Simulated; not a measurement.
Records of electronic-structure calculations.

**Doping W (Im-3m) with electrons and holes**

Symmetry: Im-3m, No. 229, cubic system. The conventional cell has a = 3.185 Å, b = 3.185 Å, c = 3.185 Å, α = 90.00°, β = 90.00°, γ = 90.00°. W has 8 W at 2.76 Å nearest.

| Property | Result |
| --- | --- |
| method | DFT PBE, scalar-relativistic, plane waves, PAW; PAW set soft_1 |
| program | unnamed code |
| settings of one run | cutoff 420 eV, 12×12×12 k-mesh, Methfessel-Paxton occupations, smearing width 0.2 eV, 20×20×20 scattering mesh, 4×4×4 q-mesh, PAW set soft 1 |
| cost | 11 runs, 13 min in all on 8 threads of Arm Neoverse V2, shared host (the runs of this entry) |
| notes | No spin–orbit coupling, which matters for W. The cell is held at the neutral lattice, and the background stands in for dopants, which would also scatter. By the run’s own test, which takes the component that moves most, the resistivity at 300 K moves by 9 % between its two finest scattering meshes, so it is not converged. In the run quoted no mode is imaginary at the wavevectors of the 4×4×4 mesh; wavevectors off that mesh are interpolated. Only scattering by harmonic phonons counts; impurities, grain boundaries and thermal expansion are left out. |
| run | PBE, q 4×4×4, k 12×12×12, scattering 20×20×20 |
| coupling constant λ | 0.293 |
| log mean phonon energy ħω_log | 18.6 meV |
| states at the Fermi level | 0.216 states/eV/spin/cell |
| resistivity at 300 K | 5.75 μΩ cm |
| Drude plasma energy | 7.39 eV |
| resistivity times mean free path | 8.49 × 10⁻¹⁶ Ω m² |
| Hall coefficient at 300 K | 15 × 10⁻¹¹ m³/C |
| change between its two finest scattering meshes | λ 16 %, resistivity at 300 K 9 % |
| time of that run | 80 s |
| -0.2 electrons a cell: N(E_F), λ, ρ(300 K) | 0.189 states/eV a spin, 0.187, 3.57 μΩ cm |
| -0.15 electrons a cell: N(E_F), λ, ρ(300 K) | 0.192 states/eV a spin, 0.199, 3.86 μΩ cm |
| -0.1 electrons a cell: N(E_F), λ, ρ(300 K) | 0.193 states/eV a spin, 0.214, 4.20 μΩ cm |
| -0.05 electrons a cell: N(E_F), λ, ρ(300 K) | 0.193 states/eV a spin, 0.237, 4.73 μΩ cm |
| +0 electrons a cell: N(E_F), λ, ρ(300 K) | 0.216 states/eV a spin, 0.293, 5.75 μΩ cm |
| +0.05 electrons a cell: N(E_F), λ, ρ(300 K) | 0.256 states/eV a spin, 0.379, 7.08 μΩ cm |
| +0.1 electrons a cell: N(E_F), λ, ρ(300 K) | 0.299 states/eV a spin, 0.481, 8.46 μΩ cm |
| +0.15 electrons a cell: N(E_F), λ, ρ(300 K) | 0.321 states/eV a spin, 0.565, 9.31 μΩ cm |
| +0.2 electrons a cell: N(E_F), λ, ρ(300 K) | 0.327 states/eV a spin, 0.616, 9.57 μΩ cm |

Over the 9 runs that ended, ρ(300 K) of W (Im-3m) spans 3.57 to 9.57 μΩ cm and λ 0.187 to 0.616; the run with 0.2 electrons added a cell on a uniform background lies farthest from the median resistivity of 5.75 (+66 %). λ rises and falls with the density of states across the fillings, though the phonons change too.

[Hosts, paths, dates, database ids (printed as entryN), source tags and the programs' standing remarks are cut or masked in the printed files.]
